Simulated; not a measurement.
# EuGe3Ir: which magnetic order is lowest

A self-consistent run ends on one state, which hangs on the start. Several orders of EuGe3Ir are therefore started and their energies compared.

Main program and level: unnamed code; PBE with U = 6 eV on Eu f; plane-wave spin-polarised DFT, collinear, PAW, self-consistent single point; PAW set soft_1.

Most raw output is cut from this account.

In doubt: couplings from runs with rigid moments are approximate, which bears on exchange couplings and what follows from them.

## (1) Starting point

Symmetry: I4mm, No. 107, tetragonal system. The conventional cell has a = 4.472 Å, b = 4.472 Å, c = 10.135 Å, α = 90.00°, β = 90.00°, γ = 90.00°. Nearest to Eu lie 12 Ge at 3.28 to 3.42 Å and 5 Ir at 3.52 Å. Nearest to Ge lie 2 Ir at 2.47 Å and 6 Ge at 2.77 to 3.16 Å and 4 Eu at 3.34 to 3.42 Å. Ge has 1 Ir at 2.40 Å and 4 Ge at 2.77 Å and 4 Eu at 3.28 Å nearest. Ir has 5 Ge at 2.40 to 2.47 Å and 5 Eu at 3.52 Å nearest. Farther neighbours are not listed.

## (2) Run 1 (ferro +)

The first start has every moment pointing the same way.

Input file input.yaml:

```yaml
crystal:
  lattice:
    - [-2.236154, 2.236154, 5.067373]
    - [2.236154, -2.236154, 5.067373]
    - [2.236154, 2.236154, -5.067373]
  atoms:
    - { symbol: Eu, position: [0.000351, 0.000351, 0.0], spin: 7.0 }
    - { symbol: Ge, position: [0.245076, 0.745076, 0.5] }
    - { symbol: Ge, position: [0.745076, 0.245076, 0.5] }
    - { symbol: Ge, position: [0.584381, 0.584381, 0.0] }
    - { symbol: Ir, position: [0.347716, 0.347716, 0.0] }
magnetization:
  spin_polarized: true
kpoints:
  mp_grid: { grid: [10, 10, 10] }
hamiltonian:
  xc: pbe
  hubbard:
    sites: [{ species: Eu, l: f, u_eff: 6.0 }]
    projectors: ortho-atomic
  pseudopotentials: { kind: paw, paw: { folder: soft_1 } }
scf:
  occupations: { method: fermi_dirac, width: 0.05 }
  lower_state_search: "off"
checkpoint:
  write: ground.run
  compress: false
  write_wavefunctions: false
  write_every: 100000
```

Run with:

```sh
$ dft run input.yaml --threads 4 --pin off --max-ram 8192MiB --backend cpu --events-out ev --progress --plain --runs-dir out
```

The job ended after 48 s (4 threads of Arm Neoverse V1, shared host; peak memory 1.1 GiB; 3.1 min of CPU time).

Site moment by atom:

| atom | site moment (μB) |
| --- | --- |
| Eu1 | 6.91 |
| Ge2 | -0.01 |
| Ge3 | -0.01 |
| Ge4 | -0.01 |
| Ir5 | -0.03 |

The run ends ferromagnetic, with moments up to 6.91 μB.

## (3) Order 2, typed as antiferro q=(0,0,1/2) +−

Wavevectors q are in fractions of the reciprocal vectors of the first cell as typed.

Now an order with opposed moments, at the same cutoff and smearing.

The cell is doubled to 10 atoms to hold this order.

input.yaml, the sections that differ from step 2:

```yaml
crystal:
  lattice:
    - [-2.236154, 2.236154, 5.067373]
    - [2.236154, -2.236154, 5.067373]
    - [4.472308, 4.472308, -10.134746]
  atoms:
    - { symbol: Eu, position: [0.000351, 0.000351, 0.0], spin: 7.0 }
    - { symbol: Eu, position: [0.000351, 0.000351, 0.5], spin: -7.0 }
    - { symbol: Ge, position: [0.245076, 0.745076, 0.25] }
    - { symbol: Ge, position: [0.245076, 0.745076, 0.75] }
    - { symbol: Ge, position: [0.745076, 0.245076, 0.25] }
    - { symbol: Ge, position: [0.745076, 0.245076, 0.75] }
    - { symbol: Ge, position: [0.584381, 0.584381, 0.0] }
    - { symbol: Ge, position: [0.584381, 0.584381, 0.5] }
    - { symbol: Ir, position: [0.347716, 0.347716, 0.0] }
    - { symbol: Ir, position: [0.347716, 0.347716, 0.5] }
kpoints:
  mp_grid: { grid: [10, 10, 5] }
# magnetization, hamiltonian, scf, checkpoint: as in step 2
```

Wall time 98 s (4 threads); peak memory 2.8 GiB.

Site moment by atom:

| atom | site moment (μB) |
| --- | --- |
| Eu1 | 6.91 |
| Eu2 | -6.91 |
| Ge3 | 0.00 |
| Ge4 | 0.00 |
| Ge5 | 0.00 |
| Ge6 | 0.00 |
| Ge7 | 0.00 |
| Ge8 | 0.00 |
| Ir9 | -0.01 |
| Ir10 | 0.01 |

The run ends antiferromagnetic, with moments up to 6.91 μB, 0.356 meV an atom below the first run in free energy.

## (4) Order 3, typed as antiferro q=(1/2,1/2,1/2) +−

The density is converged from the given moments; the state reached depends on that start.

This order needs a doubled cell of 10 atoms.

This run holds the same structure in another cell (a 5.973 → 11.946 Å, b 5.973 → 10.135 Å, c 11.946 → 4.472 Å, α 136.0 → 90.0°, β 136.0 → 68.0°, γ 63.9 → 32.0°).

input.yaml, the sections that differ from step 3:

```yaml
crystal:
  lattice:
    - [-4.472308, 4.472308, 10.134746]
    - [0.0, 0.0, 10.134746]
    - [0.0, 4.472308, 0.0]
  atoms:
    - { symbol: Eu, position: [0.0, 0.000351, 0.0], spin: 7.0 }
    - { symbol: Eu, position: [0.5, 0.000351, 0.0], spin: -7.0 }
    - { symbol: Ge, position: [0.5, 0.745076, 0.5] }
    - { symbol: Ge, position: [0.0, 0.745076, 0.5] }
    - { symbol: Ge, position: [0.0, 0.245076, 0.5] }
    - { symbol: Ge, position: [0.5, 0.245076, 0.5] }
    - { symbol: Ge, position: [0.0, 0.584381, 0.0] }
    - { symbol: Ge, position: [0.5, 0.584381, 0.0] }
    - { symbol: Ir, position: [0.0, 0.347716, 0.0] }
    - { symbol: Ir, position: [0.5, 0.347716, 0.0] }
kpoints:
  mp_grid: { grid: [5, 10, 10] }
# magnetization, hamiltonian, scf, checkpoint: as in step 3
```

Wall time 81 s (4 threads); peak memory 2.1 GiB.

Site moment by atom:

| atom | site moment (μB) |
| --- | --- |
| Eu1 | 6.91 |
| Eu2 | -6.91 |
| Ge3 | -0.01 |
| Ge4 | 0.01 |
| Ge5 | -0.01 |
| Ge6 | 0.01 |
| Ge7 | 0.01 |
| Ge8 | -0.01 |
| Ir9 | 0.00 |
| Ir10 | 0.00 |

The run ends antiferromagnetic, with moments up to 6.91 μB, 0.563 meV an atom below the first run in free energy.

## (5) Start 4: antiferro q=(0,1/2,0) +−

The cell is doubled to 10 atoms to hold this order.

This run holds the same structure in another cell (a 11.946 → 5.973 Å, b 10.135 → 11.946 Å, c 4.472 → 5.973 Å, α 90.0 → 136.0°, β 68.0 → 136.0°, γ 32.0 → 63.9°).

input.yaml, the sections that differ from step 4:

```yaml
crystal:
  lattice:
    - [-2.236154, 2.236154, 5.067373]
    - [4.472308, -4.472308, 10.134746]
    - [2.236154, 2.236154, -5.067373]
  atoms:
    - { symbol: Eu, position: [0.000351, 0.0001755, 0.0], spin: 7.0 }
    - { symbol: Eu, position: [0.000351, 0.5001755, 0.0], spin: -7.0 }
    - { symbol: Ge, position: [0.245076, 0.372538, 0.5] }
    - { symbol: Ge, position: [0.245076, 0.872538, 0.5] }
    - { symbol: Ge, position: [0.745076, 0.122538, 0.5] }
    - { symbol: Ge, position: [0.745076, 0.622538, 0.5] }
    - { symbol: Ge, position: [0.584381, 0.2921905, 0.0] }
    - { symbol: Ge, position: [0.584381, 0.7921905, 0.0] }
    - { symbol: Ir, position: [0.347716, 0.173858, 0.0] }
    - { symbol: Ir, position: [0.347716, 0.673858, 0.0] }
kpoints:
  mp_grid: { grid: [10, 5, 10] }
# magnetization, hamiltonian, scf, checkpoint: as in step 4
```

Wall time 2.9 min (4 threads); peak memory 3.9 GiB; 11 min of CPU time.

The run ends antiferromagnetic, with moments up to 6.91 μB, 0.582 meV an atom below the first run in free energy.

## (6) The states side by side

Lowest of the starts tried; no proof of the ground state. Ranking, by row:

| typed order | final state | order kept | energy over the lowest (meV an atom) | energy (meV a magnetic atom) | largest moment (μB) | net moment (μB a cell) | atoms |
| --- | --- | --- | --- | --- | --- | --- | --- |
| antiferro q=(0,1/2,0) +- | antiferromagnetic | yes | 0 | 0 | 6.912 | 0 | 10 |
| antiferro q=(1/2,1/2,1/2) +- | antiferromagnetic | yes | 0.019 | 0.097 | 6.911 | 0 | 10 |
| antiferro q=(0,0,1/2) +- | antiferromagnetic | yes | 0.226 | 1.13 | 6.912 | 0 | 10 |
| ferro + | ferromagnetic | yes | 0.582 | 2.91 | 6.905 | 6.973 | 5 |

## (7) Do the couplings give these energies?

Couplings from a run on the lowest state (rigid moments), the nearest shells, then any above a tenth of the largest J:

| pair | distance (Å) | mean J (meV) | range within the shell (meV) |
| --- | --- | --- | --- |
| Eu–Eu | 4.47 | -0.00192 | 0.035 |
| Eu–Eu | 5.97 | -0.0439 | 0 |
| Eu–Eu | 6.32 | -0.133 | 0 |
| Eu–Eu | 8.70 | -0.0535 | 0 |
| Eu–Eu | 8.94 | 0.00249 | 0 |
| Eu–Eu | 10.00 | -0.0105 | 0 |
| Eu–Eu | 10.13 | 0.00912 | 0 |
| Eu–Eu | 10.76 | -0.0237 | 0 |

With E = −Σ J e·e over ordered pairs, summed pair by pair out to 11.08 Å, the orders cost (meV a magnetic atom):

| typed order | self-consistent | from the couplings |
| --- | --- | --- |
| antiferro q=(0,1/2,0) +- | 0.0 | 0.0 |
| antiferro q=(1/2,1/2,1/2) +- | 0.1 | -0.2 |
| antiferro q=(0,0,1/2) +- | 1.1 | 1.0 |
| ferro + | 2.9 | 2.6 |

## (8) Summary of results

- lowest state found: antiferromagnetic (typed antiferro q=(0,1/2,0) +−)
- largest site moment in that state: 6.91 μB
- net moment a cell in that state: 0 μB
- next state: antiferromagnetic, 0.0968 meV a magnetic atom higher

**Reading.** Of the runs that finished, the antiferromagnetic state from the start «antiferro q=(0,1/2,0) +−» lies lowest, with moments up to 6.91 μB, 0.097 meV a magnetic atom below the next, another antiferromagnetic state. The two lowest states lie so close that the mesh, the functional or spin–orbit coupling could swap them. The moments on Eu change by no more than 1 % between the orders, so they keep their size. A coupling run on the lowest state with moments reads a negative rotation (-0.73 meV a cell at q = (0.10, 0.40, -0.10) of its cell, a point of a coarse mesh), so another order, collinear or not, may lie lower; for orders in the ranking the self-consistent energies outweigh this reading. The couplings rank the orders otherwise than the self-consistent runs; why was not tested. These are free energies at a smearing of 0.05 eV; extrapolated to zero width the step to the next state is 0.0501 meV a magnetic atom.

What this leaves open: Only free energies at a smearing of 0.05 eV are compared; with states at the Fermi level the differences shift at zero width. Only 4 distinct end states were reached, which is no proof of the ground state: further patterns and wavevectors are not in the ranking. The cell is a computed entry of a database, at its computed volume; whether it is the phase that this substance takes at low temperature was not checked, so the results belong to this structure alone. The program's own search for lower states was off in the run that this rests on. The 4f shell is half filled, so it carries no orbital moment to first order.

[Logs and program files are shortened in this print: banners, set-up blocks, solver, clock and traceback lines can be left out without a mark of their own.]

[Logs are printed without paths, hosts, clocks, repeated set-up lines and the standing remarks that a program may print on its own settings, such as how far it seeks lower states.]

[Hosts, paths, dates, database ids (printed as entryN), source tags and the programs' standing remarks are cut or masked in the printed files.]

[Where a cell is said to come from a database of computed structures, the database is the Materials Project.]
